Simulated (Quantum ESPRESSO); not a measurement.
# Monolayer CaHI: surface electronic structure, part 2 of 10

Wanted: the bands by layer, the work function or ionisation potential, and valence spectra of monolayer CaHI.

Quantum ESPRESSO 7.5; DFT, PBEsol, plane waves, ultrasoft GBRV pseudopotentials, scalar-relativistic (the session's first sound run).

So far, gap on the k-mesh (eV): step 2 (the crystal that the slab is cut from) 3.22.

## 3. Relaxation

System of this step: CaHI. The cell holds 6 atoms: 2 I, 2 Ca and 2 H. Cell: a = 4.071 Å, b = 4.071 Å, c = 20.812 Å, α = 90.0°, β = 90.0°, γ = 90.0°. It derives from CaHI. How the cell was made: sheets cut from a layered crystal; 1 sheet. Regions: L1, 1 atom (1 I); L2, 1 atom (1 Ca); L3, 2 atoms (2 H); rest, 2 atoms (1 Ca and 1 I). Vacuum lies along c.

The cut or typed positions aren't at rest, and spectra shift with geometry, so the relaxation comes first. A dispersion term is on.

relax.in

```
&control
  calculation = 'vc-relax'
  prefix = 'pes'
  outdir = './tmp'
  pseudo_dir = './pp'
  tprnfor = .true.
  nstep = 45
  forc_conv_thr = 0.00117
/
&system
  ibrav = 0
  nat = 6
  ntyp = 3
  ecutwfc = 40.0
  ecutrho = 200.0
  occupations = 'smearing'
  nbnd = 26
  smearing = 'fd'
  degauss = 0.00147
  vdw_corr = 'dft-d3'
  dftd3_version = 4
/
&electrons
  conv_thr = 3.6e-08
  mixing_beta = 0.3
  electron_maxstep = 120
  mixing_mode = 'local-TF'
/
&ions
/
&cell
  cell_dofree = '2Dxy'
/
ATOMIC_SPECIES
I 126.9045 i_pbesol_v1.uspp.F.UPF
Ca 40.0780 ca_pbesol_v1.uspp.F.UPF
H 1.0080 h_pbesol_v1.4.uspp.F.UPF
CELL_PARAMETERS angstrom
 4.071000000 0.000000000 0.000000000
 0.000000000 4.071000000 0.000000000
 0.000000000 0.000000000 20.811650000
ATOMIC_POSITIONS crystal
I 0.500000000 0.000000000 0.639624922
Ca 0.000000000 0.500000000 0.568738423
H 0.500000000 0.500000000 0.500000000
H 0.000000000 0.000000000 0.500000000
Ca 0.500000000 0.000000000 0.431261577
I 0.000000000 0.500000000 0.360375078
K_POINTS automatic
6 6 1 0 0 0
```

Started as:

```sh
$ OMP_NUM_THREADS=1 mpirun -n 4 pw.x -nk 4 -in relax.in > relax.out
```

What it wrote:

```text
[banner, memory and clock lines left out]
Program PWSCF v.7.5 starts

          URL

     Message from routine setup:
     using ibrav=0 with symmetry is DISCOURAGED, use correct ibrav instead

     G-vector sticks info

     bravais-lattice index     =            0
     lattice parameter (alat)  =       7.6931  a.u.
     unit-cell volume          =    2327.5838 (a.u.)^3
     number of atoms/cell      =            6
     number of atomic types    =            3
     number of electrons       =        36.00
     number of Kohn-Sham states=           26
     kinetic-energy cutoff     =      40.0000  Ry
     charge density cutoff     =     200.0000  Ry
     scf convergence threshold =      3.6E-08
     mixing beta               =       0.3000
     number of iterations used =            8  local-TF  mixing
     energy convergence thresh.=      1.0E-04
     force convergence thresh. =      1.2E-03
     press convergence thresh. =      5.0E-01
     Exchange-correlation= SLA  PW   PSX  PSC
                           (   1   4  10   8   0   0   0)
     nstep                     =           45

     celldm(1)=   7.693075  celldm(2)=   0.000000  celldm(3)=   0.000000
     celldm(4)=   0.000000  celldm(5)=   0.000000  celldm(6)=   0.000000

     crystal axes: (cart. coord. in units of alat)
               a(1) = (   1.000000   0.000000   0.000000 )
               a(2) = (   0.000000   1.000000   0.000000 )
               a(3) = (   0.000000   0.000000   5.112171 )

     reciprocal axes: (cart. coord. in units 2 pi/alat)
               b(1) = (  1.000000  0.000000  0.000000 )
               b(2) = (  0.000000  1.000000  0.000000 )
               b(3) = (  0.000000  0.000000  0.195612 )

     PseudoPot. # 1 for I  read from file:
     ./pp/i_pbesol_v1.uspp.F.UPF
     Pseudo is Ultrasoft + core correction, Zval =  7.0
     Generated by new atomic code, or converted to UPF format
     Using radial grid of  893 points,  6 beta functions with:
                l(1) =   0
                l(2) =   0
                l(3) =   1
                l(4) =   1
                l(5) =   2
                l(6) =   2
     Q(r) pseudized with  8 coefficients,  rinner =    1.500   1.500   1.500
                                                       1.500   1.500

     PseudoPot. # 2 for Ca read from file:
     ./pp/ca_pbesol_v1.uspp.F.UPF
     Pseudo is Ultrasoft + core correction, Zval = 10.0
     Generated by new atomic code, or converted to UPF format
     Using radial grid of  845 points,  6 beta functions with:
                l(1) =   0
                l(2) =   0
                l(3) =   1
                l(4) =   1
                l(5) =   2
                l(6) =   2
     Q(r) pseudized with  8 coefficients,  rinner =    1.500   1.500   1.500
                                                       1.500   1.500

     PseudoPot. # 3 for H  read from file:
     ./pp/h_pbesol_v1.4.uspp.F.UPF
     Pseudo is Ultrasoft, Zval =  1.0
     Generated by new atomic code, or converted to UPF format
     Using radial grid of  615 points,  2 beta functions with:
                l(1) =   0
                l(2) =   0
     Q(r) pseudized with  8 coefficients,  rinner =    0.700

     atomic species   valence    mass     pseudopotential
     I                 7.00   126.90450     I ( 1.00)
     Ca               10.00    40.07800     Ca( 1.00)
     H                 1.00     1.00800     H ( 1.00)

     16 Sym. Ops., with inversion, found ( 8 have fractional translation)

   Cartesian axes

     site n.     atom                  positions (alat units)
         1        I      tau(   1) = (   0.5000000   0.0000000   3.2698723  )
         2        Ca     tau(   2) = (   0.0000000   0.5000000   2.9074883  )
         3        H      tau(   3) = (   0.5000000   0.5000000   2.5560857  )
         4        H      tau(   4) = (   0.0000000   0.0000000   2.5560857  )
         5        Ca     tau(   5) = (   0.5000000   0.0000000   2.2046831  )
         6        I      tau(   6) = (   0.0000000   0.5000000   1.8422992  )

     DFT-D3 Dispersion Correction (3-body terms):
       Reference C6 values for interpolation:

         atom   Coordination number   C6
         H          0.912             6.05
         H          0.000            15.18
         Ca         0.000          4705.37
         Ca         0.983          3050.38
         Ca         1.935           686.67
         I          0.000           703.93
         I          0.997           717.00

       Values used:

         atom   Coordination number  R0_AB[au]  C6      C8
         I          4.371            3.532    717.00  65856.01
         Ca        10.275            3.877    686.67 103151.01
         H          1.963            2.062      6.05     73.18
         H          1.963            2.062      6.05     73.18
         Ca        10.275            3.877    686.67 103151.01
         I          4.371            3.532    717.00  65856.01

         Molecular C6 ( Ry / a.u.^6 ) =     12115.16

     number of k points=    10  Fermi-Dirac smearing, width (Ry)=  0.0015
                       cart. coord. in units 2pi/alat
        k(    1) = (   0.0000000   0.0000000   0.0000000), wk =   0.0555556
        k(    2) = (   0.0000000   0.1666667   0.0000000), wk =   0.2222222
        k(    3) = (   0.0000000   0.3333333   0.0000000), wk =   0.2222222
        k(    4) = (   0.0000000  -0.5000000   0.0000000), wk =   0.1111111
        k(    5) = (   0.1666667   0.1666667   0.0000000), wk =   0.2222222
        k(    6) = (   0.1666667   0.3333333   0.0000000), wk =   0.4444444
        k(    7) = (   0.1666667  -0.5000000   0.0000000), wk =   0.2222222
        k(    8) = (   0.3333333   0.3333333   0.0000000), wk =   0.2222222
        k(    9) = (   0.3333333  -0.5000000   0.0000000), wk =   0.2222222
        k(   10) = (  -0.5000000  -0.5000000   0.0000000), wk =   0.0555556

     Dense  grid:   111325 G-vectors     FFT dimensions: (  36,  36, 180)

     Smooth grid:    79531 G-vectors     FFT dimensions: (  32,  32, 160)

     Check: negative core charge=   -0.000002

     Initial potential from superposition of free atoms

     starting charge      35.9894, renormalised to      36.0000

     negative rho (up, down):  1.031E-04 0.000E+00
     Starting wfcs are   30 randomized atomic wfcs

     per-process dynamical memory:    91.5 Mb

     Self-consistent Calculation

     iteration #  1     ecut=    40.00 Ry     beta= 0.30
     Davidson diagonalization with overlap
     ethr =  1.00E-02,  avg # of iterations =  2.4

     Threshold (ethr) on eigenvalues was too large:
[...]
Ca               0.5000000000        0.0000000000        0.4415617207
I                0.0000000000        0.5000000000        0.3652606463

     XML data file
     NEW-OLD atomic charge density approx. for the potential
     New effective cutoffs (rho, wfc):  219.05   43.85

     Check: negative core charge=   -0.000001

[...]
per-process dynamical memory:   102.3 Mb

     Self-consistent Calculation

[...]
End of self-consistent calculation

          k = 0.0000 0.0000 0.0000 (  9967 PWs)   bands (ev):

[...]
k = 0.0000 0.1745 0.0000 (  9947 PWs)   bands (ev):

[...]
k = 0.0000 0.3490 0.0000 (  9962 PWs)   bands (ev):

[...]
4.3883   4.5721

          k = 0.0000-0.5236 0.0000 (  9956 PWs)   bands (ev):

[...]
4.6475   4.6475

          k = 0.1745 0.1745 0.0000 (  9937 PWs)   bands (ev):

[...]
4.3254   4.5236

          k = 0.1745 0.3490 0.0000 (  9939 PWs)   bands (ev):

[...]
4.6691   4.8512

          k = 0.1745-0.5236 0.0000 (  9952 PWs)   bands (ev):

[...]
4.9010   4.9010

          k = 0.3490 0.3490 0.0000 (  9937 PWs)   bands (ev):

[...]
-12.7361 -12.7283  -4.3576  -3.8027  -3.7875  -3.6996  -3.5284  -2.8976
    -2.8511  -2.3073   2.4999   2.5146   3.0180   3.9414   4.0141   4.2371
     4.2676   5.2619

          k = 0.3490-0.5236 0.0000 (  9924 PWs)   bands (ev):

   -40.5481 -40.5481 -21.7697 -21.7697 -21.6925 -21.6925 -21.6447 -21.6447
   -12.6416 -12.6416  -4.3215  -4.3215  -3.6372  -3.6372  -3.3392  -3.3392
    -2.5888  -2.5888   2.4083   2.4083   3.2522   3.2522   4.3668   4.3668
     5.0386   5.0386

          k =-0.5236-0.5236 0.0000 (  9932 PWs)   bands (ev):

   -40.5466 -40.5466 -21.7742 -21.7742 -21.6914 -21.6914 -21.6577 -21.6577
   -12.5595 -12.5595  -4.1197  -4.1197  -4.0818  -4.0818  -3.0959  -3.0959
    -2.8354  -2.8354   2.0779   2.0779   3.5091   3.5091   4.7459   4.7459
     4.9156   4.9156

     the Fermi energy is    -0.3172 ev

!    total energy              =    -282.82576124 Ry
[...]
smearing contrib. (-TS)   =       0.00000000 Ry
     internal energy E=F+TS    =    -282.82576124 Ry

     The total energy is F=E-TS. E is the sum of the following terms:
     one-electron contribution =    -917.27342139 Ry
     hartree contribution      =     461.16878916 Ry
     xc contribution           =    -120.90192694 Ry
     ewald contribution        =     294.25870948 Ry
     DFT-D3 Dispersion         =      -0.07791154 Ry

     convergence has been achieved in  10 iterations

[...]
Forces acting on atoms (cartesian axes, Ry/au):

     atom    1 type  1   force =     0.00000000    0.00000000   -0.00252222
     atom    2 type  2   force =     0.00000000    0.00000000   -0.00113466
     atom    3 type  3   force =     0.00000000    0.00000000    0.00000000
     atom    4 type  3   force =     0.00000000    0.00000000    0.00000000
     atom    5 type  2   force =     0.00000000    0.00000000    0.00113466
     atom    6 type  1   force =     0.00000000    0.00000000    0.00252222

     Total force =     0.003911     Total SCF correction =     0.000095

     Computing stress (Cartesian axis) and pressure

[...]
total   stress  (Ry/bohr**3)                   (kbar)     P=        0.19
   0.00000985   0.00000000   0.00000000            1.45        0.00        0.00
   0.00000000   0.00000985   0.00000000            0.00        1.45        0.00
   0.00000000   0.00000000  -0.00001572            0.00        0.00       -2.31

     Energy error            =      3.1E-04 Ry
     Gradient error          =      2.5E-03 Ry/Bohr
     Cell gradient error     =      1.4E+00 kbar

     number of scf cycles    =  11
     number of bfgs steps    =  10

     enthalpy           old  =    -282.8254496389 Ry
     enthalpy           new  =    -282.8257612359 Ry

     CASE: enthalpy          _new < enthalpy          _old

     new trust radius        =       0.0136857901 bohr
     new conv_thr            =       0.0000000008 Ry

     new unit-cell volume =   2122.30878 a.u.^3 (   314.49371 Ang^3 )
     density =      1.77399 g/cm^3

CELL_PARAMETERS (angstrom)
   3.887341795   0.000000000   0.000000000
   0.000000000   3.887341795   0.000000000
   0.000000000   0.000000000  20.811650000

ATOMIC_POSITIONS (crystal)
I                0.5000000000        0.0000000000        0.6343913655
Ca               0.0000000000        0.5000000000        0.5584895690
H                0.5000000000        0.5000000000        0.5000000000
H                0.0000000000        0.0000000000        0.5000000000
Ca               0.5000000000        0.0000000000        0.4415104310
I                0.0000000000        0.5000000000        0.3656086345

     XML data file
     NEW-OLD atomic charge density approx. for the potential
     New effective cutoffs (rho, wfc):  219.10   43.85

     Check: negative core charge=   -0.000001

[...]
per-process dynamical memory:   102.3 Mb

     Self-consistent Calculation

[...]
Threshold (ethr) on eigenvalues was too large:
     Diagonalizing with lowered threshold

[...]
total energy              =    -282.82580767 Ry
     estimated scf accuracy    <       0.00001413 Ry

     iteration #  2     ecut=    40.00 Ry     beta= 0.30
     Davidson diagonalization with overlap
     ethr =  3.93E-08,  avg # of iterations =  1.0

     negative rho (up, down):  8.666E-05 0.000E+00

     total energy              =    -282.82580411 Ry
     estimated scf accuracy    <       0.00001055 Ry

     iteration #  3     ecut=    40.00 Ry     beta= 0.30
     Davidson diagonalization with overlap
     ethr =  2.93E-08,  avg # of iterations =  1.9

     negative rho (up, down):  8.532E-05 0.000E+00

     total energy              =    -282.82580556 Ry
     estimated scf accuracy    <       0.00000085 Ry

     iteration #  4     ecut=    40.00 Ry     beta= 0.30
     Davidson diagonalization with overlap
     ethr =  2.37E-09,  avg # of iterations =  1.1

     negative rho (up, down):  8.035E-05 0.000E+00

     total energy              =    -282.82580543 Ry
     estimated scf accuracy    <       0.00000052 Ry

     iteration #  5     ecut=    40.00 Ry     beta= 0.30
     Davidson diagonalization with overlap
     ethr =  1.44E-09,  avg # of iterations =  2.0

     negative rho (up, down):  8.110E-05 0.000E+00

     total energy              =    -282.82580546 Ry
     estimated scf accuracy    <       0.00000007 Ry

     iteration #  6     ecut=    40.00 Ry     beta= 0.30
     Davidson diagonalization with overlap
     ethr =  2.03E-10,  avg # of iterations =  2.3

     negative rho (up, down):  9.138E-05 0.000E+00

     total energy              =    -282.82580544 Ry
     estimated scf accuracy    <       0.00000003 Ry

     iteration #  7     ecut=    40.00 Ry     beta= 0.30
     Davidson diagonalization with overlap
     ethr =  9.44E-11,  avg # of iterations =  2.0

     negative rho (up, down):  9.312E-05 0.000E+00

     total energy              =    -282.82580544 Ry
     estimated scf accuracy    <       0.00000001 Ry

     iteration #  8     ecut=    40.00 Ry     beta= 0.30
     Davidson diagonalization with overlap
     ethr =  3.24E-11,  avg # of iterations =  1.0

     negative rho (up, down):  1.008E-04 0.000E+00

     total energy              =    -282.82580542 Ry
     estimated scf accuracy    <          5.3E-09 Ry

     iteration #  9     ecut=    40.00 Ry     beta= 0.30
     Davidson diagonalization with overlap
     ethr =  1.48E-11,  avg # of iterations =  2.0

     negative rho (up, down):  1.027E-04 0.000E+00

     End of self-consistent calculation

          k = 0.0000 0.0000 0.0000 (  9967 PWs)   bands (ev):

   -40.5580 -40.5339 -21.7797 -21.6509 -21.6392 -21.6392 -21.5
```

Wall time 7.5 min (4 MPI ranks of Arm Neoverse V1, shared host).

Relaxation path:

| step | energy less that of the first step (eV) | largest force (eV/Å) | volume (Å³) |
| --- | --- | --- | --- |
| 1 | 0.0000 | 0.9416 | 344.91 |
| 2 | -0.0561 | 0.8557 | 342.91 |
| 3 | -0.1140 | 0.7630 | 340.64 |
| 4 | -0.1927 | 0.6182 | 337.07 |
| 5 | -0.2889 | 0.3862 | 331.47 |
| 6 | -0.3740 | 0.2720 | 322.64 |
| 7 | -0.3886 | 0.2819 | 317.71 |
| 8 | -0.3938 | 0.2514 | 316.81 |
| 9 | -0.3992 | 0.2123 | 316.18 |
| 10 | -0.4051 | 0.1526 | 315.44 |
| 11 | -0.4094 | 0.0648 | 314.56 |
| 12 | -0.4100 | 0.0566 | 314.49 |
| 13 | -0.4108 | 0.0763 | 314.70 |
| 14 | -0.4119 | 0.0852 | 315.19 |
| 15 | -0.4138 | 0.0837 | 316.24 |
| 16 | -0.4160 | 0.0570 | 318.28 |
| 17 | -0.4167 | 0.0239 | 319.40 |
| 18 | -0.4169 | 0.0240 | 319.40 |

| cell as run | before | after | change |
| --- | --- | --- | --- |
| a (Å) | 4.071 | 3.918 | -3.8 % |
| b (Å) | 4.071 | 3.918 | -3.8 % |

The atoms that moved most (Å, along periodic axes as changes of fractional coordinates times the final cell, across vacuum about the mean position):

| atom | dx | dy | dz | length |
| --- | --- | --- | --- | --- |
| Ca2 | 0.000 | 0.000 | -0.246 | 0.246 |
| Ca5 | 0.000 | 0.000 | 0.246 | 0.246 |
| I6 | 0.000 | 0.000 | 0.172 | 0.172 |
| I1 | 0.000 | 0.000 | -0.172 | 0.172 |

The relaxed structure:

```xyz
6
Lattice="3.9175 0.0000 0.0000 0.0000 3.9175 0.0000 0.0000 0.0000 20.8117" Properties=species:S:1:pos:R:3
I     1.9588    0.0000   13.1397
Ca    0.0000    1.9588   11.5904
H     1.9588    1.9588   10.4058
H     0.0000    0.0000   10.4058
Ca    1.9588    0.0000    9.2213
I     0.0000    1.9588    7.6720
```

This step gave:

- free energy: -3848.0480 eV
- Fermi energy: -0.3487 eV
- pressure: 0.024 GPa
- gap on the k-mesh: 3.743 eV

The relaxation ends with a largest force of 0.024 eV/Å.

[end of part 2 of 10]

[Logs are printed without paths, hosts, clocks, repeated set-up lines and the standing remarks that a program may print on its own settings, such as how far it seeks lower states.]

[Hosts, paths, dates, database ids (printed as entryN), source tags and the programs' standing remarks are cut or masked in the printed files.]

[Maps of the electrostatic potential energy from the unnamed code leave out the sawtooth potential of an applied field or a dipole correction, so their vacuum need not be flat; work functions include it.]
